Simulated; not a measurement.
## Charge state +2 of I_N in Si3N4 (P6_3/m)

Wanted: the geometry of I_N at charge +2 in Si3N4 (P6_3/m), and the states that it brings. We take a cell of 126 host atoms with 1 N taken out and 1 I put in.

Calculated with an electronic-structure code; plane-wave PAW DFT, PBEsol; relaxation and single points of a defect supercell at fixed charge in a uniform background.

**1. Starting point**

The cell holds 126 atoms: 54 Si, 71 N and 1 I. Cell: a = 13.206 Å, b = 13.206 Å, c = 8.731 Å, α = 90.0°, β = 90.0°, γ = 120.0°. It derives from Si3N4 (space group P6_3/m). Nearest the centre at fractional (0.576, 0.453, 0.583): I83 at 0.00 Å, Si101 at 1.74 Å, Si59 at 1.74 Å, Si56 at 1.74 Å, N62 at 2.78 Å, N123 at 2.82 Å, N81 at 2.82 Å, N116 at 2.82 Å. The cell carries charge +2.

Screening for the image-charge correction: ε∞ = (4.29, 4.29, 4.37), ε0 = (8.29, 8.29, 8.25), from a response run on this crystal (DFPT, PBEsol) at that run's own cell.

The cell's shortest repeat is 8.7 Å.

**2. Relaxation, PBEsol**

Each atom starts 0.05 Å or so off its site in a random direction: a symmetric start keeps its symmetry, and would miss off-centre moves and Jahn–Teller distortions. Forces are taken at one point at (¼, ¼, ¼). The cell holds 2 electrons fewer than the neutral one, with a uniform background that keeps it neutral on the whole.

qp2.relax/input.yaml reads:

```yaml
crystal:
  lattice:
    - [11.43668588, 6.60297367, 0.0]
    - [-11.43668588, 6.60297367, 0.0]
    - [0.0, 0.0, 2.91025578]
  atoms:
    - { symbol: Si, position: [0.01950046, 0.80655545, 0.75] }
    - { symbol: Si, position: [0.3528338, 0.47322211, 0.75] }
    - { symbol: Si, position: [0.68616713, 0.13988878, 0.75] }
    - { symbol: Si, position: [0.21294502, 0.01950046, 0.25] }
    - { symbol: Si, position: [0.54627835, 0.68616713, 0.25] }
    - { symbol: Si, position: [0.87961168, 0.3528338, 0.25] }
    - { symbol: Si, position: [0.13988878, 0.45372165, 0.25] }
    - { symbol: Si, position: [0.47322211, 0.12038832, 0.25] }
    - { symbol: Si, position: [0.80655545, 0.78705498, 0.25] }
    - { symbol: Si, position: [0.19344455, 0.21294502, 0.75] }
    - { symbol: Si, position: [0.52677789, 0.87961168, 0.75] }
    - { symbol: Si, position: [0.86011122, 0.54627835, 0.75] }
    - { symbol: Si, position: [0.12038832, 0.6471662, 0.75] }
    - { symbol: Si, position: [0.45372165, 0.31383287, 0.75] }
    - { symbol: Si, position: [0.78705498, 0.98049954, 0.75] }
    - { symbol: Si, position: [0.31383287, 0.86011122, 0.25] }
    - { symbol: Si, position: [0.6471662, 0.52677789, 0.25] }
    - { symbol: Si, position: [0.98049954, 0.19344455, 0.25] }
    - { symbol: "N", position: [0.0, 0.66666667, 0.75] }
    - { symbol: "N", position: [0.33333333, 0.33333333, 0.75] }
    - { symbol: "N", position: [0.66666667, 0.0, 0.75] }
    - { symbol: "N", position: [0.0, 0.33333333, 0.25] }
    - { symbol: "N", position: [0.33333333, 0.0, 0.25] }
    - { symbol: "N", position: [0.66666667, 0.66666667, 0.25] }
    - { symbol: "N", position: [0.21345843, 0.45653274, 0.75] }
    - { symbol: "N", position: [0.54679176, 0.12319941, 0.75] }
    - { symbol: "N", position: [0.8801251, 0.78986608, 0.75] }
    - { symbol: "N", position: [0.09025902, 0.8801251, 0.25] }
    - { symbol: "N", position: [0.42359235, 0.54679176, 0.25] }
    - { symbol: "N", position: [0.75692569, 0.21345843, 0.25] }
    - { symbol: "N", position: [0.12319941, 0.57640765, 0.25] }
    - { symbol: "N", position: [0.45653274, 0.24307431, 0.25] }
    - { symbol: "N", position: [0.78986608, 0.90974098, 0.25] }
    - { symbol: "N", position: [0.21013392, 0.09025902, 0.75] }
    - { symbol: "N", position: [0.54346726, 0.75692569, 0.75] }
    - { symbol: "N", position: [0.87680059, 0.42359235, 0.75] }
    - { symbol: "N", position: [0.1198749, 0.21013392, 0.25] }
    - { symbol: "N", position: [0.45320824, 0.87680059, 0.25] }
    - { symbol: "N", position: [0.78654157, 0.54346726, 0.25] }
    - { symbol: "N", position: [0.24307431, 0.78654157, 0.75] }
    - { symbol: "N", position: [0.57640765, 0.45320824, 0.75] }
    - { symbol: "N", position: [0.90974098, 0.1198749, 0.75] }
  supercell: [1, 1, 3]
  defects: [{ substitution: { at: 82, symbol: I } }]
total_charge: 2
basis:
  ecutwfc: 420
  xc_grid: 2
hamiltonian:
  xc: pbesol
  pseudopotentials: { kind: paw, paw: { folder: soft_1 }, xc_functional: pbe }
kpoints:
  mp_grid: { grid: [1, 1, 1], shift: [0.25, 0.25, 0.25] }
scf:
  occupations: { method: fixed }
  max_iter: 100
output:
  forces: true
  charged_corrections: { epsilon: [4.29, 4.29, 4.37], static_epsilon: [8.29, 8.29, 8.25] }
relax:
  f_tol: 0.02
  max_steps: 80
  random_displacement: { amplitude: 0.05, seed: 1762 }
checkpoint:
  write: "../qp2.relax.run"
  compress: false
  write_wavefunctions: true
  write_every: 100000
```

Command:

```sh
dft run input.yaml --threads 4 --pin off --max-ram 15073MiB --backend cpu --events-out ev --progress --plain --runs-dir out
```

Numbers of over 12 decimals in the logs are rounded to 6 here.

The program printed:

```text
[... repeated set-up lines and file paths are left out, and long positions are rounded to six places ...]
Engine: dft, aarch64-unknown-linux-gnu
Pseudopotentials: kind: paw
Pseudopotential: Si, paw, valence charge 4, recommended cutoff 420 eV (normal), soft_1/Si.paw
Pseudopotential: N, paw, valence charge 5, recommended cutoff 420 eV (normal), soft_1/N.paw
Pseudopotential: I, paw, valence charge 17, recommended cutoff 420 eV (normal), soft_1/I.paw
Functional definition: PBEsol
  exchange = pbesol_x
  correlation = pbesol_c
Crystal: 126 atoms, lattice volume = 1318.628 Å³
Basis set: ecut = 420 eV, 25805 PW (Γ), exchange–correlation on 180×180×120 points (8 copies of the dense FFT grid, shifted against one another)
Bands: 419, of which v1, the nominal top of the filled ones, is band 293 counted from 1 (292 counted from 0)
Symmetry: 1 space group operations
k-points: 1
Non-local potential: Si, projectors of the file, l = 0: 2, l = 1: 2, l = 2: 1
Non-local potential: N, projectors of the file, l = 0: 2, l = 1: 2, l = 2: 1
Non-local potential: I, projectors of the file, l = 0: 2, l = 1: 2, l = 2: 2, l = 3: 1
PAW form: soft (Blöchl's): semilocal exchange-correlation on the pseudo side does not see the compensation charge
PAW frozen core: Si, regenerated for the run's functional, and the local potential with it (the file was generated under x = pbe(κ = 0.804, μ = 0.219515), c = pbe(β = 0.066725))
PAW frozen core: N, regenerated for the run's functional, and the local potential with it (the file was generated under x = pbe(κ = 0.804, μ = 0.219515), c = pbe(β = 0.066725))
PAW frozen core: I, regenerated for the run's functional, and the local potential with it (the file was generated under x = pbe(κ = 0.804, μ = 0.219515), c = pbe(β = 0.066725))
PAW one-centre angular grid: Si, 110 points (default); XC on 64 Gauss nodes
PAW one-centre angular grid: N, 110 points (default); XC on 64 Gauss nodes
PAW one-centre angular grid: I, 590 points (default); XC on 64 Gauss nodes
Initial density: superposition of atomic densities (chi_scale 0.1, normalization cell, long waves kept (reshape's long-wave potential 0.10 eV rms))
Initial wavefunctions: pseudopotential atomic-orbital guess
Functional: x = pbesol(κ = 0.804, μ = 0.123457), c = pbesol(β = 0.046)
SCF iter   1: F=—  HF=-68102.655124 eV  |F-HF|=—  |Δ(HF+E_count)|=         —  Δρ=1.52e-1  dr2=3.24e2  ethr=3.10e-3  ⟨swp⟩=7.0  Hψ=1660  notcnv=0  defer=124
preconditioner: auto → Resta (q_TF=auto, 2.383 Å⁻¹)  ε∞=3.5  [insulator: Δε(μ)=4.488 eV  Ē_g=15.412 eV  n_scr=282 (ndim 8)  ℏωp=24.5 eV  f_vac=0.009  ε∞_Penn≈3.5]
SCF iter   2: F=—  HF=-68004.554355 eV  |F-HF|=—  |Δ(HF+E_count)|=    9.81e1  Δρ=4.93e-2  dr2=1.87e1  ethr=3.10e-3  ⟨swp⟩=5.0  Hψ=942  notcnv=0  defer=124
SCF iter   3: F=—  HF=-68000.919201 eV  |F-HF|=—  |Δ(HF+E_count)|=    3.64e0  Δρ=2.42e-2  dr2=4.43e0  ethr=3.10e-3  ⟨swp⟩=2.0  Hψ=429  notcnv=0  defer=124
SCF iter   4: F=—  HF=-68000.217553 eV  |F-HF|=—  |Δ(HF+E_count)|=   7.02e-1  Δρ=2.86e-3  dr2=1.14e-1  ethr=7.56e-4  ⟨swp⟩=3.0  Hψ=589  notcnv=0  defer=124
SCF iter   5: F=—  HF=-68000.236530 eV  |F-HF|=—  |Δ(HF+E_count)|=   1.90e-2  Δρ=1.50e-3  dr2=3.33e-2  ethr=1.95e-5  ⟨swp⟩=4.0  Hψ=593  notcnv=0  defer=124
SCF iter   6: F=—  HF=-68000.246709 eV  |F-HF|=—  |Δ(HF+E_count)|=   1.02e-2  Δρ=3.56e-4  dr2=2.95e-3  ethr=5.69e-6  ⟨swp⟩=3.0  Hψ=588  notcnv=0  defer=124
SCF iter   7: F=—  HF=-68000.249149 eV  |F-HF|=—  |Δ(HF+E_count)|=   2.44e-3  Δρ=1.92e-4  dr2=6.37e-4  ethr=5.04e-7  ⟨swp⟩=2.0  Hψ=714  notcnv=0  defer=124
SCF iter   8: F=—  HF=-68000.249673 eV  |F-HF|=—  |Δ(HF+E_count)|=   5.23e-4  Δρ=8.91e-5  dr2=1.21e-4  ethr=1.09e-7  ⟨swp⟩=2.0  Hψ=585  notcnv=0  defer=124
SCF iter   9: F=-68000.249772 eV  HF=-68000.249767 eV  |F-HF|=5.09e-6  |Δ(HF+E_count)|=   9.48e-5  Δρ=1.79e-5  dr2=5.49e-6  ethr=1.71e-9  ⟨swp⟩=4.0  Hψ=1679  notcnv=0
SCF 1 converged in 9 iterations: F = -68000.249772 eV  dr2 = 5.49e-6
  greatest PAW one-centre occupation: 1.001 electrons in one spin orbital (limit 2), on the I atom at site 82 (counted from 0), in its partial waves of l = 2
relax step   1: F+E_penalty+E_count = -68000.24977242 eV  Δ(F+E_penalty+E_count) = +0.000e0 eV  max|allowed force component| = 3.892e1 eV/Å  Δτ_max = 0.0000 Å  (9 SCF iters, dr2 threshold 1.00e-5 eV, accepted)
[... the SCF cycles and remarks between the steps are left out from here to the last step ...]
relax step   2: F+E_penalty+E_count = -68016.28073192 eV  Δ(F+E_penalty+E_count) = -1.603e1 eV  max|allowed force component| = 1.810e1 eV/Å  Δτ_max = 0.1949 Å  (6 SCF iters, dr2 threshold 1.00e-4 eV, accepted)
relax step   3: F+E_penalty+E_count = -68024.83028702 eV  Δ(F+E_penalty+E_count) = -8.550e0 eV  max|allowed force component| = 7.884e0 eV/Å  Δτ_max = 0.1940 Å  (6 SCF iters, dr2 threshold 1.00e-4 eV, accepted)
relax step   4: F+E_penalty+E_count = -68027.94964012 eV  Δ(F+E_penalty+E_count) = -3.119e0 eV  max|allowed force component| = 3.914e0 eV/Å  Δτ_max = 0.1957 Å  (6 SCF iters, dr2 threshold 1.00e-4 eV, accepted)
relax step   5: F+E_penalty+E_count = -68029.07415589 eV  Δ(F+E_penalty+E_count) = -1.125e0 eV  max|allowed force component| = 2.406e0 eV/Å  Δτ_max = 0.1998 Å  (5 SCF iters, dr2 threshold 1.00e-4 eV, accepted)
relax step   6: F+E_penalty+E_count = -68029.69438772 eV  Δ(F+E_penalty+E_count) = -6.202e-1 eV  max|allowed force component| = 8.378e-1 eV/Å  Δτ_max = 0.1991 Å  (5 SCF iters, dr2 threshold 1.00e-4 eV, accepted)
relax step   7: F+E_penalty+E_count = -68029.98234230 eV  Δ(F+E_penalty+E_count) = -2.880e-1 eV  max|allowed force component| = 5.549e-1 eV/Å  Δτ_max = 0.1949 Å  (5 SCF iters, dr2 threshold 8.51e-5 eV, accepted)
relax step   8: F+E_penalty+E_count = -68030.15182852 eV  Δ(F+E_penalty+E_count) = -1.695e-1 eV  max|allowed force component| = 4.129e-1 eV/Å  Δτ_max = 0.2000 Å  (5 SCF iters, dr2 threshold 3.73e-5 eV, accepted)
relax step   9: F+E_penalty+E_count = -68030.20405153 eV  Δ(F+E_penalty+E_count) = -5.222e-2 eV  max|allowed force component| = 2.847e-1 eV/Å  Δτ_max = 0.2000 Å  (5 SCF iters, dr2 threshold 7.48e-5 eV, accepted)
relax step  10: F+E_penalty+E_count = -68030.20097258 eV  Δ(F+E_penalty+E_count) = +3.079e-3 eV  max|allowed force component| = 4.065e-1 eV/Å  Δτ_max = 0.0317 Å  (5 SCF iters, dr2 threshold 3.85e-5 eV, rejected (line search))
relax step  11: F+E_penalty+E_count = -68030.21706487 eV  Δ(F+E_penalty+E_count) = -1.301e-2 eV  max|allowed force component| = 6.383e-2 eV/Å  Δτ_max = 0.0157 Å  (7 SCF iters, accepted)
relax step  12: F+E_penalty+E_count = -68030.21813294 eV  Δ(F+E_penalty+E_count) = -1.068e-3 eV  max|allowed force component| = 5.383e-2 eV/Å  Δτ_max = 0.0078 Å  (6 SCF iters, accepted)
SCF iter   1: F=—  HF=-68030.219168 eV  |F-HF|=—  |Δ(HF+E_count)|=         —  Δρ=1.86e-4  dr2=3.69e-4  ethr=6.44e-7  ⟨swp⟩=5.0  Hψ=802  notcnv=0  defer=124
SCF iter   2: F=—  HF=-68030.219060 eV  |F-HF|=—  |Δ(HF+E_count)|=   1.08e-4  Δρ=9.78e-5  dr2=9.71e-5  ethr=6.31e-8  ⟨swp⟩=2.0  Hψ=644  notcnv=0  defer=124
SCF iter   3: F=—  HF=-68030.218320 eV  |F-HF|=—  |Δ(HF+E_count)|=   7.40e-4  Δρ=2.58e-5  dr2=6.87e-6  ethr=1.66e-8  ⟨swp⟩=2.0  Hψ=514  notcnv=0  defer=123
SCF iter   4: F=—  HF=-68030.218318 eV  |F-HF|=—  |Δ(HF+E_count)|=   1.49e-6  Δρ=6.57e-6  dr2=4.04e-7  ethr=1.17e-9  ⟨swp⟩=2.0  Hψ=585  notcnv=0  defer=123
SCF iter   5: F=-68030.218318 eV  HF=-68030.218318 eV  |F-HF|=2.94e-9  |Δ(HF+E_count)|=   7.63e-8  Δρ=1.45e-6  dr2=2.97e-8  ethr=1.71e-11  ⟨swp⟩=4.0  Hψ=1268  notcnv=0
SCF 13 converged in 5 iterations: F = -68030.218318 eV  dr2 = 2.97e-8
relax step  13: F+E_penalty+E_count = -68030.21831845 eV  Δ(F+E_penalty+E_count) = -1.855e-4 eV  max|allowed force component| = 1.104e-2 eV/Å  Δτ_max = 0.0037 Å  (5 SCF iters, accepted)
NSCF: frozen V_eff on 1 k-points
the band table was solved once a step of the walk had ended and its energy, with any forces and stress, was formed, with the checks that follow a solve (2167 applications of the Hamiltonian). They found nothing against the state; [...]
SCF converged after 5 iterations
Free energy (F): -68030.218318 eV
Harris-Foulkes:  -68030.218318 eV  (|F-HF|=2.94e-9)
Internal energy: -68030.218318 eV  (E = F + TS)
E sigma→0 (E₀):  -68030.218318 eV
Fermi energy:    8.256993 eV
--- Per-component energies (eV) ---
  E_band       = 252.739583
  E_kinetic    = 11976.068812
  E_local      = -19909.210743  (includes V_loc(G=0)·N_el)
  E_nonlocal   = 3754.858576
  E_hartree    = 7245.798583
  E_xc         = -7412.424494
  E_vxc        = -8154.867340  (∫ρ·V_xc dr)
  E_paw        = -40374.892785  (= ΣΔE_a)
  E_vpaw       = -1905.768902  (= ΣTr[D̂ρ^β])
  E_aug_tail   = 0.061224  (compensation charges beyond the density's cutoff)
  E_ewald      = -23314.588920
  E_core_change = 4.111430  (= ΣΔE_core)
  E_smearing   = -0.000000  (= −TS)
  E_closure    = -0.000000  (closes the sum)
  E_deformation_potential = 33.088161  (in the stress; not in F)
  Σ components = -68030.218318   (vs F -68030.218318, Δ=0.00e0)
--- Forces (eV/Å), atoms counted from 1 ---
  atom   1  Si     0.00019755     0.00105234     0.00021282
  atom   2  Si    -0.00013503     0.00060133    -0.00126876
  [... 53 atoms left out ...]
  atom  56  Si    -0.00641292    -0.00684719     0.00012301
  [... 2 atoms left out ...]
  atom  59  Si    -0.00277898    -0.00422011    -0.00111262
  [... 2 atoms left out ...]
  atom  62  N      0.00206108    -0.00270085     0.00014689
  [... 3 atoms left out ...]
  atom  66  N     -0.00084427     0.00410167     0.00026089
  [... 7 atoms left out ...]
  atom  74  N     -0.00610971     0.00203358     0.00546679
  [... 6 atoms left out ...]
  atom  81  N     -0.00011634    -0.00525256    -0.00171741
  [... 1 atom left out ...]
  atom  83  I      0.00303643    -0.01103788    -0.00054132
  [... 17 atoms left out ...]
  atom 101  Si    -0.00287156    -0.00423106     0.00085422
  [... 14 atoms left out ...]
  atom 116  N     -0.00609852     0.00228585    -0.00551831
  [... 6 atoms left out ...]
  atom 123  N      0.00003016    -0.00507037     0.00199740
  [... 3 atoms left out ...]
  max |Σ_I F_I| component: 5.62e-5 eV/Å
--- Charged-cell corrections in eV (Makov–Payne, q = +2.000 e, ε = [8.290, 8.290, 8.250]) ---
  F (periodic)     = -68030.218318  (uncorrected; the corrections below are reported, never added to it)
  E_corr1          = +0.873158  (monopole, q²α_M/2ε̄L, of the cell on which ε is isotropic)
  F Makov-Payne    = -68029.345160  (F + E_corr1; no measured alignment; for a localised charge, not one spread in a band: unchecked)
  no potential alignment in this run, which stands beside a crystal: run the host's input off dft write-host-input, and read the two finished runs by dft place-levels (neither reads a slab, a wire or a sheet, whose cell leaves a vacuum)
--- Band table (eV) ---
  k-point 0: bands = ["-37.2552", "-37.2436", "-37.1485", "-37.1235", [... 411 left out ...] "17.3520", "17.3900", "17.3980", "17.4329"]
--- Relaxed structure (13 steps of the walk, 12 accepted, 0 SCFs on fresh bases) ---
  F+E_penalty+E_count = -68030.21831845 eV   max|allowed force component| = 1.104e-2 eV/Å
  atoms:
    - { symbol: Si, position: [0.021633, 0.810362, 0.249222] }
    - { symbol: Si, position: [0.352318, 0.472982, 0.249620] }
    [... 53 atoms left out ...]
    - { symbol: Si, position: [0.377934, 0.238595, 0.582930] }
    [... 2 atoms left out ...]
    - { symbol: Si, position: [0.664091, 0.543161, 0.389907] }
    [... 2 atoms left out ...]
    - { symbol: N, position: [0.320516, 0.327585, 0.582956] }
    [... 3 atoms left out ...]
    - { symbol: N, position: [0.668795, 0.671546, 0.417010] }
    [... 7 atoms left out ...]
    - { symbol: N, position: [0.433683, 0.222182, 0.407787] }
    [... 6 atoms left out ...]
    - { symbol: N, position: [0.801642, 0.561771, 0.410255] }
    [... 1 atom left out ...]
    - { symbol: I, position: [0.598364, 0.394166, 0.582902] }
    [... 17 atoms left out ...]
    - { symbol: Si, position: [0.664085, 0.543153, 0.775902] }
    [... 14 atoms left out ...]
    - { symbol: N, position: [0.433684, 0.222183, 0.758068] }
    [... 6 atoms left out ...]
    - { symbol: N, position: [0.801646, 0.561792, 0.755578] }
    [... 3 atoms left out ...]
```

It took 6 min on 4 threads of Arm Neoverse V1, shared host; peak memory 3.1 GiB.

Step by step:

| step | energy less that of the first step (eV) | largest force component (eV/Å) |
| --- | --- | --- |
| 1 | 0.0000 | 38.9234 |
| 2 | -16.0310 | 18.0979 |
| 3 | -24.5805 | 7.8844 |
| 4 | -27.6999 | 3.9141 |
| 5 | -28.8244 | 2.4056 |
| 6 | -29.4446 | 0.8378 |
| 7 | -29.7326 | 0.5549 |
| 8 | -29.9021 | 0.4129 |
| 9 | -29.9543 | 0.2847 |
| 10 | -29.9512 | 0.4065 |
| 11 | -29.9673 | 0.0638 |
| 12 | -29.9684 | 0.0538 |
| 13 | -29.9685 | 0.0110 |

Relaxation step 10 was tried and not accepted.

The atoms that moved most (Å, from the sites as typed, ahead of the random displacement, the mean shift of all atoms taken out):

| atom | dx | dy | dz | length |
| --- | --- | --- | --- | --- |
| Si56 | -0.004 | -0.998 | 0.000 | 0.998 |
| I83 | 0.928 | -0.246 | 0.000 | 0.960 |
| Si59 | 0.008 | 0.219 | -0.230 | 0.318 |
| Si101 | 0.008 | 0.219 | 0.230 | 0.317 |
| N116 | -0.020 | -0.290 | 0.074 | 0.300 |
| N74 | -0.020 | -0.290 | -0.074 | 0.300 |
| N123 | -0.035 | 0.220 | 0.052 | 0.229 |
| N81 | -0.035 | 0.220 | -0.052 | 0.229 |

The largest force component ends at 0.0110 eV/Å, within the tolerance of 0.02 eV/Å. The energy fell by 29.97 eV, counted from the randomly displaced start.

Neighbours of I83 at the end:

| atom | distance (Å) |
| --- | --- |
| Si101 | 2.399 |
| Si59 | 2.399 |
| Si56 | 2.591 |
| N74 | 2.699 |
| N116 | 2.700 |
| N81 | 2.904 |
| N123 | 2.905 |
| N41 | 3.068 |
| N125 | 3.068 |
| Si54 | 3.105 |

Among the atoms that came to bonding distance: Si56–Si52 2.50 Å (from 3.00); Si56–N76 1.88 Å (from 3.09).

(Continued in part 2 of 2.)

[Logs are printed without paths, hosts, clocks, repeated set-up lines and the standing remarks that a program may print on its own settings, such as how far it seeks lower states.]

[Hosts, paths, dates, database ids (printed as entryN), source tags and the programs' standing remarks are cut or masked in the printed files.]

[A defect's name tells the site on which it was built; relaxed atoms can leave that site.]

[For some hosts the program warned that the k-mesh of the response run may be too coarse for force constants and the static dielectric constant; such warnings are not shown here.]
